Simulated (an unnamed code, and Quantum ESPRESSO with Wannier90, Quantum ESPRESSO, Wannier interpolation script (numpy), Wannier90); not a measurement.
## FeCo in the unnamed code and in Quantum ESPRESSO with Wannier90

Aim: run one cell of FeCo through two programs and see how far the Hall conductivities agree.

Calculated with the unnamed code, and Quantum ESPRESSO with Wannier90; PBE, plane waves, spinors with spin–orbit coupling; Wannier interpolation.

Most raw output is cut from this account.

## (1) The structure

It takes space group Pm-3m (No. 221, cubic). The conventional cell has a = 2.857 Å, b = 2.857 Å, c = 2.857 Å, α = 90.00°, β = 90.00°, γ = 90.00°. Fe has 8 Co at 2.47 Å nearest. Co has 8 Fe at 2.47 Å nearest. Farther neighbours are not listed.

Structure file:

```cif
data_structure
_symmetry_space_group_name_H-M 'Pm-3m'
_symmetry_Int_Tables_number 221
_cell_length_a 2.8570
_cell_length_b 2.8570
_cell_length_c 2.8570
_cell_angle_alpha 90.000
_cell_angle_beta 90.000
_cell_angle_gamma 90.000
_cell_volume 23.32
loop_
_atom_site_label
_atom_site_type_symbol
_atom_site_symmetry_multiplicity
_atom_site_Wyckoff_symbol
_atom_site_fract_x
_atom_site_fract_y
_atom_site_fract_z
_atom_site_occupancy
Fe1 Fe 1 b 0.50000 0.50000 0.50000 1
Co1 Co 1 a 0.00000 0.00000 0.00000 1
```

The cell is taken from the Crystallography Open Database. 

## (2) Self-consistent run, the unnamed code

Without spin–orbit coupling the anomalous Hall conductivity of a collinear magnet vanishes, so the run uses two-component states. It also sets the energy scale for the windows of the Wannier step. With the coupling on, the direction of the moments lowers the symmetry and decides which components may be finite. A path through the zone is solved too, as a test for the model.

Starting order: parallel moments, majority spin along (0.58, 0.58, 0.58).

Contents of input.yaml:

```yaml
crystal:
  lattice:
    - [2.857, 0.0, 0.0]
    - [0.0, 2.857, 0.0]
    - [0.0, 0.0, 2.857]
  atoms:
    - { symbol: Fe, position: [0.5, 0.5, 0.5], spin: 2.8, spin_axis: [0.57735027, 0.57735027, 0.57735027] }
    - { symbol: Co, position: [0.0, 0.0, 0.0], spin: 1.8, spin_axis: [0.57735027, 0.57735027, 0.57735027] }
kpoints:
  mp_grid: { grid: [7, 7, 7] }
  band_path:
    path:
      - [0.0, 0.0, 0.0]
      - [0.0, 0.5, 0.0]
      - [0.5, 0.5, 0.0]
      - [0.0, 0.0, 0.0]
      - [0.5, 0.5, 0.5]
      - [0.0, 0.5, 0.0]
    npoints: 15
scf:
  occupations: { method: fermi_dirac, width: 0.05 }
  n_extra_bands: 21
  max_iter: 120
  lower_state_search: "off"
hamiltonian:
  xc: pbe
  pseudopotentials: { kind: nc_fr }
magnetization:
  noncollinear: true
  spin_orbit: true
basis:
  ecutwfc: 1040.0
output:
  write_bands: true
  eigenvalues: true
checkpoint:
  write: ck
```

Command:

```console
dft run input.yaml --threads 8 --pin off --max-ram 16384MiB --backend cpu --events-out ev --progress --plain --runs-dir out
```

It took 15 s on 8 threads of Arm Neoverse V2, shared host; peak memory 0.84 GiB; 1.9 min of CPU time.

Read from the output:

- Fermi energy: 18.41 eV
- magnetization: 4.552 μB

The run ends ferromagnetic, in the typed pattern.

The cutoff lies under the one recommended for these potentials, to save time; total energies need not be converged at it.

## (3) Overlaps and projections

The dense sums are done on a tight-binding model made from this coarse mesh. The frozen window covers the Fermi energy, where the model has to be best; the outer window reaches high to give the trial orbitals states to project on.

Trial orbitals: Fe 4s, Fe 4p, Fe 3d, Co 4s, Co 4p and Co 3d (36 spinor functions). The windows are counted from the Fermi energy of the run before: outer to 48.0 eV above it, frozen to 3.0 eV.

input.yaml, the sections that differ from step 2:

```yaml
kpoints:
  mp_grid: { grid: [7, 7, 7] }
checkpoint:
  read: ck
  post_process_only: true
output:
  wannier:
    kmesh: [5, 5, 5]
    projections:
      - { species: Fe, l: s, shell: 4 }
      - { species: Fe, l: p, shell: 4 }
      - { species: Fe, l: d, shell: 3 }
      - { species: Co, l: s, shell: 4 }
      - { species: Co, l: p, shell: 4 }
      - { species: Co, l: d, shell: 3 }
    seedname: w
    disentanglement:
      window: [9.17, 66.41]
      frozen_window: [9.17, 21.41]
      conv_tol: 1.0e-07
      mix: 1.0
    minimise: true
    stability_check: false
    conv_tol: 1.0e-05
    max_iter: 1500
    write_tb: true
    ahc: { kmesh: [15, 15, 15], sigma_tolerance_s_per_cm: 25.0 }
# crystal, scf, hamiltonian, magnetization, basis: as in step 2
```

The job ended after 40 s (8 threads; peak memory 1.4 GiB; 4.6 min of CPU time).

Read from the output:

| Item | Value |
| --- | --- |
| gauge-invariant spread | 20.03 Å² |
| total spread | 32.44 Å² |
| line searches of the spread | 19 |
| subspace iterations | 45 |

The run warns that some states missed the solver's threshold; the test on the path below shows whether that reached the model.

## (4) Berry-phase sums

Now the model is summed over the zone. Several meshes show the convergence; the finer ones use the symmetry of the state to skip equivalent points.

A script picks the subspace from the projections, lowers the spread by a short descent, and takes spin and orbital operators from the orthonormalised projections. Pairs of states closer than 0.02 eV are damped in the spin and orbital sums (the key broadening serves the optics alone). Meshes are rounded to multiples of the Wannier mesh, and the results are averaged over the point group, which imposes its zeros and equalities. The tops of the windows are set anew from the energies on the Wannier mesh. Vectors are given as (σ_yz, σ_zx, σ_xy). The axis is that of the majority spin, which the programs print as a positive magnetization (up less down electrons); the magnetic moment of electrons points against their spin, so papers that count along it give the other sign.

Contents of berry.in:

```
seed = w
model = projections
fermi_energy = 18.41392
temperature = 300
threads = 8
electrons = 17
moments = 1.586 1.586 1.586  1.032 1.032 1.032
meshes = 35 35 35  75 75 75  110 110 110
reduce_mesh = true
outer_window = 9.17 66.16
frozen_window = 9.17 21.41
subspace_iterations = 15
spread_steps = 150
start = atomic
broadening = 0.05
plane = -0.5 -0.0 -0.5  1 0 0  0 0 1
plane_points = 61
node_window = 0.2
node_mesh = 14
tight_binding_limit = true
bands_file = bands.tsv
path = 0 0 0  0 0.5 0  0.5 0.5 0  0 0 0  0.5 0.5 0.5  0 0.5 0
check_window = 1.5
```

Command:

```console
python berry.py berry.in
```

The job ended after 1.9 min (8 threads; peak memory 0.59 GiB).

The model follows the run's bands within 1.5 eV of the Fermi energy to 5.4 meV r.m.s. and 37 meV at worst, inside the 50 and 400 meV that were set as limits.

On the meshes from coarse to fine the Hall conductivity along the spin axis at 300 K reads -224, -236 and -250 S/cm. The last step changes it by about 6 %, in the same direction as the step before and not much less, so it is still drifting.

T = 300 K, mesh [110, 110, 110]. The anomalous Hall conductivity, yz = zx = xy by shift of the Fermi energy, zero at the neutral filling:

| shift of the Fermi energy (eV) | anomalous Hall conductivity, yz = zx = xy (S/cm) |
| --- | --- |
| -1.50 | 448 |
| -1.35 | -20.4 |
| -1.20 | -359 |
| -1.05 | -321 |
| -0.95 | -199 |
| -0.80 | -148 |
| -0.65 | -100 |
| -0.50 | -73.5 |
| -0.35 | -69.7 |
| -0.20 | -154 |
| -0.05 | -150 |
| 0.00 | -144 |
| 0.05 | -130 |
| 0.20 | 29.1 |
| 0.35 | -214 |
| 0.50 | -490 |
| 0.65 | -248 |
| 0.80 | -17.7 |
| 0.95 | 103 |
| 1.05 | -39.7 |
| 1.20 | -123 |
| 1.35 | -23 |
| 1.50 | -31.6 |

## (5) SCF on spinors, Quantum ESPRESSO

The second program starts from the same cell and the same pattern of moments (typed as fractions of the valence charge, somewhat larger).

Starting order: parallel moments, majority spin along (0.58, 0.58, 0.58).

Contents of scf.in:

```
&control
  calculation = 'scf', prefix = 'w', outdir = './tmp', pseudo_dir = './pseudo'
/
&system
  ibrav = 0, nat = 2, ntyp = 2
  ecutwfc = 82
  occupations = 'smearing', smearing = 'fd', degauss = 0.003675
  nbnd = 55
  noncolin = .true., lspinorb = .true.
  starting_magnetization(1) = 0.262, angle1(1) = 54.7356, angle2(1) = 45.0000
  starting_magnetization(2) = 0.159, angle1(2) = 54.7356, angle2(2) = 45.0000
/
&electrons
  conv_thr = 1e-09, mixing_beta = 0.4, mixing_mode = 'plain', electron_maxstep = 100
/
CELL_PARAMETERS angstrom
 2.85700000 0.00000000 0.00000000
 0.00000000 2.85700000 0.00000000
 0.00000000 0.00000000 2.85700000
ATOMIC_SPECIES
 Fe 1.0 Fe.upf
 Co 1.0 Co.upf
ATOMIC_POSITIONS crystal
 Fe 0.50000000 0.50000000 0.50000000
 Co 0.00000000 0.00000000 0.00000000
K_POINTS automatic
 7 7 7 0 0 0
```

Command:

```console
OMP_NUM_THREADS=1 mpirun -n 8 pw.x -nk 8 -in scf.in > scf.out
```

This step gave:

| Property | Result |
| --- | --- |
| Fermi energy | 18.41 eV |
| magnetization | 2.63, 2.63, 2.63 μB |
| absolute magnetization | 4.89 μB |

The run ends ferromagnetic, in the typed pattern.

## (6) Non-self-consistent run

This interface needs every point of a uniform mesh, without symmetry, and many empty states for the outer window.

Contents of nscf.in:

```
&control
  calculation = 'nscf', prefix = 'w', outdir = './tmp', pseudo_dir = './pseudo', verbosity = 'low'
/
&system
  ibrav = 0, nat = 2, ntyp = 2
  ecutwfc = 82
  occupations = 'smearing', smearing = 'fd', degauss = 0.003675
  nbnd = 90
  noncolin = .true., lspinorb = .true.
  starting_magnetization(1) = 0.262, angle1(1) = 54.7356, angle2(1) = 45.0000
  starting_magnetization(2) = 0.159, angle1(2) = 54.7356, angle2(2) = 45.0000
  nosym = .true., noinv = .true.
/
&electrons
  conv_thr = 1e-09, mixing_beta = 0.4, mixing_mode = 'plain', electron_maxstep = 100, diago_full_acc = .true.
/
CELL_PARAMETERS angstrom
 2.85700000 0.00000000 0.00000000
 0.00000000 2.85700000 0.00000000
 0.00000000 0.00000000 2.85700000
ATOMIC_SPECIES
 Fe 1.0 Fe.upf
 Co 1.0 Co.upf
ATOMIC_POSITIONS crystal
 Fe 0.50000000 0.50000000 0.50000000
 Co 0.00000000 0.00000000 0.00000000
K_POINTS crystal
125
 0.0000000000 0.0000000000 0.0000000000 0.00800000
 0.0000000000 0.0000000000 0.2000000000 0.00800000
 0.0000000000 0.0000000000 0.4000000000 0.00800000
 ... (the rest of the uniform mesh)
```

Command:

```console
OMP_NUM_THREADS=1 mpirun -n 8 pw.x -nk 8 -in nscf.in > nscf.out
```

## (7) Overlaps, projections and spin matrices

Overlaps between neighbouring points give spreads and the position operator; the spin matrices serve the spin current.

Contents of pw2wan.in:

```
&inputpp
  outdir = './tmp', prefix = 'w', seedname = 'w'
  write_mmn = .true., write_amn = .true., write_spn = .true., spn_formatted = .true.
/
```

Command:

```console
OMP_NUM_THREADS=1 mpirun -n 8 pw2wannier90.x -in pw2wan.in > pw2wannier90.out
```

## (8) Wannier90

The subspace is chosen for smoothness across the zone with the frozen states kept; with no localisation steps the functions are the projections of the trial orbitals on that subspace.

Contents of w.win:

```
num_wann = 36
num_bands = 74
exclude_bands = 1-16
dis_win_max = 68.37
dis_froz_max = 21.41
dis_num_iter = 100
dis_conv_tol = 1e-7
dis_mix_ratio = 0.8
num_iter = 0
conv_tol = 1e-6
conv_window = 4
num_print_cycles = 50
guiding_centres = true
spinors = true
spn_formatted = true
write_u_matrices = true
begin projections
f=0.500000,0.500000,0.500000:s;p;d
f=0.000000,0.000000,0.000000:s;p;d
end projections
begin unit_cell_cart
ang
 2.85700000 0.00000000 0.00000000
 0.00000000 2.85700000 0.00000000
 0.00000000 0.00000000 2.85700000
end unit_cell_cart
begin atoms_frac
Fe 0.50000000 0.50000000 0.50000000
Co 0.00000000 0.00000000 0.00000000
end atoms_frac
mp_grid = 5 5 5
begin kpoints
 0.0000000000 0.0000000000 0.0000000000
 0.0000000000 0.0000000000 0.2000000000
 0.0000000000 0.0000000000 0.4000000000
 ... (the rest of the uniform mesh)
end kpoints
```

Command:

```console
OMP_NUM_THREADS=1 mpirun -n 8 wannier90.x w > wannier90.out
```

Read from the output:

| Item | Value |
| --- | --- |
| gauge-invariant spread | 19.67 Å² |
| diagonal spread | 3.08e-6 Å² |
| off-diagonal spread | 16.38 Å² |
| total spread | 36.05 Å² |

Interpolated by postw90 (geninterp) along a path through the zone, the model misses the run's bands near the Fermi energy by 8.3 meV r.m.s. (85 meV at most).

## (9) Interpolation on dense meshes

The same sums are made on Wannier90's model.

A script takes Wannier90's subspace and gauge as they are, with no iterations of its own, and reads the exact spin matrices. Pairs of states closer than 0.02 eV are damped in the spin and orbital sums (the key broadening serves the optics alone). Meshes are rounded to multiples of the Wannier mesh, and the results are averaged over the point group, which imposes its zeros and equalities. The key l_leaves_out drops the listed p shells from the orbital operator. Vectors are given as (σ_yz, σ_zx, σ_xy). The axis is that of the majority spin, which the programs print as a positive magnetization (up less down electrons); the magnetic moment of electrons points against their spin, so papers that count along it give the other sign.

Contents of berry.in:

```
seed = w
model = wannier90
reduce_mesh = true
fermi_energy = 18.41455
temperature = 300
threads = 8
electrons = 17
moments = 1.658 1.658 1.658  1.052 1.052 1.052
meshes = 35 35 35  75 75 75  110 110 110
outer_window = 9.12 68.37
frozen_window = 9.12 21.41
l_leaves_out = 2 5  # p shells of the metals
broadening = 0.2
plane = -0.5 -0.0 -0.5  1 0 0  0 0 1
plane_points = 61
node_window = 0.2
node_mesh = 14
```

Command:

```console
python berry.py berry.in
```

Elapsed: 99 s, on 8 threads; peak memory 0.61 GiB; 11 min of CPU time.

The model follows the run's bands within 1.5 eV of the Fermi energy to 8.3 meV r.m.s. and 85 meV at worst, inside the 50 and 400 meV that were set as limits.

On the meshes from coarse to fine the Hall conductivity along the spin axis at 300 K reads -227, -225 and -245 S/cm. The last step changes it by about 8 %.

## (10) The two chains compared

Potentials: norm-conserving in the unnamed code, norm-conserving in Quantum ESPRESSO (the same PseudoDojo files). Cutoffs 1040 and 1115.7 eV, self-consistent meshes 7×7×7 and 7×7×7, smearing 0.05 and 0.05 eV.

| quantity | unnamed code | Quantum ESPRESSO |
| --- | --- | --- |
| Hall conductivity along the spin axis (S/cm) | -250 | -245 |
| Nernst conductivity along the spin axis (A/(m K)) | -0.26 | -0.25 |
| miss along the path near the Fermi energy, r.m.s. (eV) | 0.005352 | 0.0083 |

The runs together, line yz. Table of anomalous Hall conductivity, yz by shift of the Fermi energy, zero at the neutral filling:

| shift of the Fermi energy (eV) | unnamed code (S/cm) | Quantum ESPRESSO (S/cm) |
| --- | --- | --- |
| -1.50 | 448 | 448 |
| -1.35 | -20.4 | -26.8 |
| -1.20 | -359 | -349 |
| -1.05 | -321 | -312 |
| -0.95 | -199 | -166 |
| -0.80 | -148 | -148 |
| -0.65 | -100 | -105 |
| -0.50 | -73.5 | -75.5 |
| -0.35 | -69.7 | -65.5 |
| -0.20 | -154 | -147 |
| -0.05 | -150 | -146 |
| 0.00 | -144 | -142 |
| 0.05 | -130 | -127 |
| 0.20 | 29.1 | 26.4 |
| 0.35 | -214 | -204 |
| 0.50 | -490 | -485 |
| 0.65 | -248 | -162 |
| 0.80 | -17.7 | -2 |
| 0.95 | 103 | 80.2 |
| 1.05 | -39.7 | -11.7 |
| 1.20 | -123 | -175 |
| 1.35 | -23 | -10.3 |
| 1.50 | -31.6 | -32 |

## (11) By hand

The volume an atom is 11.66 Å³, and its cube root, d = 2.27 Å, serves as a length scale. One conductance quantum over that length gives (e²/h)/d = 3.874×10⁻⁵ S / 2.27×10⁻⁸ cm = 1707 S/cm. The computed -245 S/cm is -0.14 of that. For a sample with a resistivity of 50 μΩ cm (σ = 2×10⁴ S/cm, a value assumed for the example) the Hall angle would be -245/20000 = -1.2 %.

## (12) What came out

```
Hall conductivity along the spin axis, unnamed          : -250 S/cm
Hall conductivity along the spin axis, Quantum ESPRESSO : -245 S/cm
```

In words: The Hall conductivities, -250 and -245, differ by 2 % of the larger, which lies inside the last mesh step of the sums (20), so no difference between the programs is shown. A shift of the Fermi energy by ±0.1 eV moves the largest component of the unnamed-code model between -150 and -98 S/cm. Leaving out the off-diagonal position elements (the tight-binding limit) moves the Hall vector by 1.8 %. The Nernst value follows the slope of the Hall curve: the Mott formula on that slope gives -0.25 A/(m K) against -0.26 from the full integral. Over the scan the two curves (yz) lie furthest apart at a shift of 0.70 eV (-97.4 against 63.6), which is 33 % of the larger curve's peak. Both models are summed by one script on like meshes, so this tests the states and the Wannier functions, not the sum. The spin operators differ too: projected for the unnamed code, exact for Quantum ESPRESSO. postw90, at 0 K, on coarse meshes and at the typed Fermi energy, gives a Hall vector of (-140, -140, -140) S/cm on 25×25×25; sums at 0 K on such meshes scatter, so these are rough checks. The self-consistent runs give net moments of 4.55 and 4.56 μB a cell. No headline spin Hall value is taken, since the listed components don't have their spin along these moments. Only the intrinsic part is computed; wherever there are carriers, scattering adds side-jump and skew parts of either sign. The typed magnetic state was kept; it was not shown to be the lowest, and a real sample may order otherwise.

[Logs and program files are shortened in this print: banners, set-up blocks, solver, clock and traceback lines can be left out without a mark of their own.]

[Logs are printed without paths, hosts, clocks, repeated set-up lines and the standing remarks that a program may print on its own settings, such as how far it seeks lower states.]

[Hosts, paths, dates, database ids (printed as entryN), source tags and the programs' standing remarks are cut or masked in the printed files.]

[Where a cell is said to come from a database of computed structures, the database is the Materials Project.]

[Lattice constants of own cells that a recipe calls measured were typed without a cited source.]

[This study's Quantum ESPRESSO runs used version 7.5.]
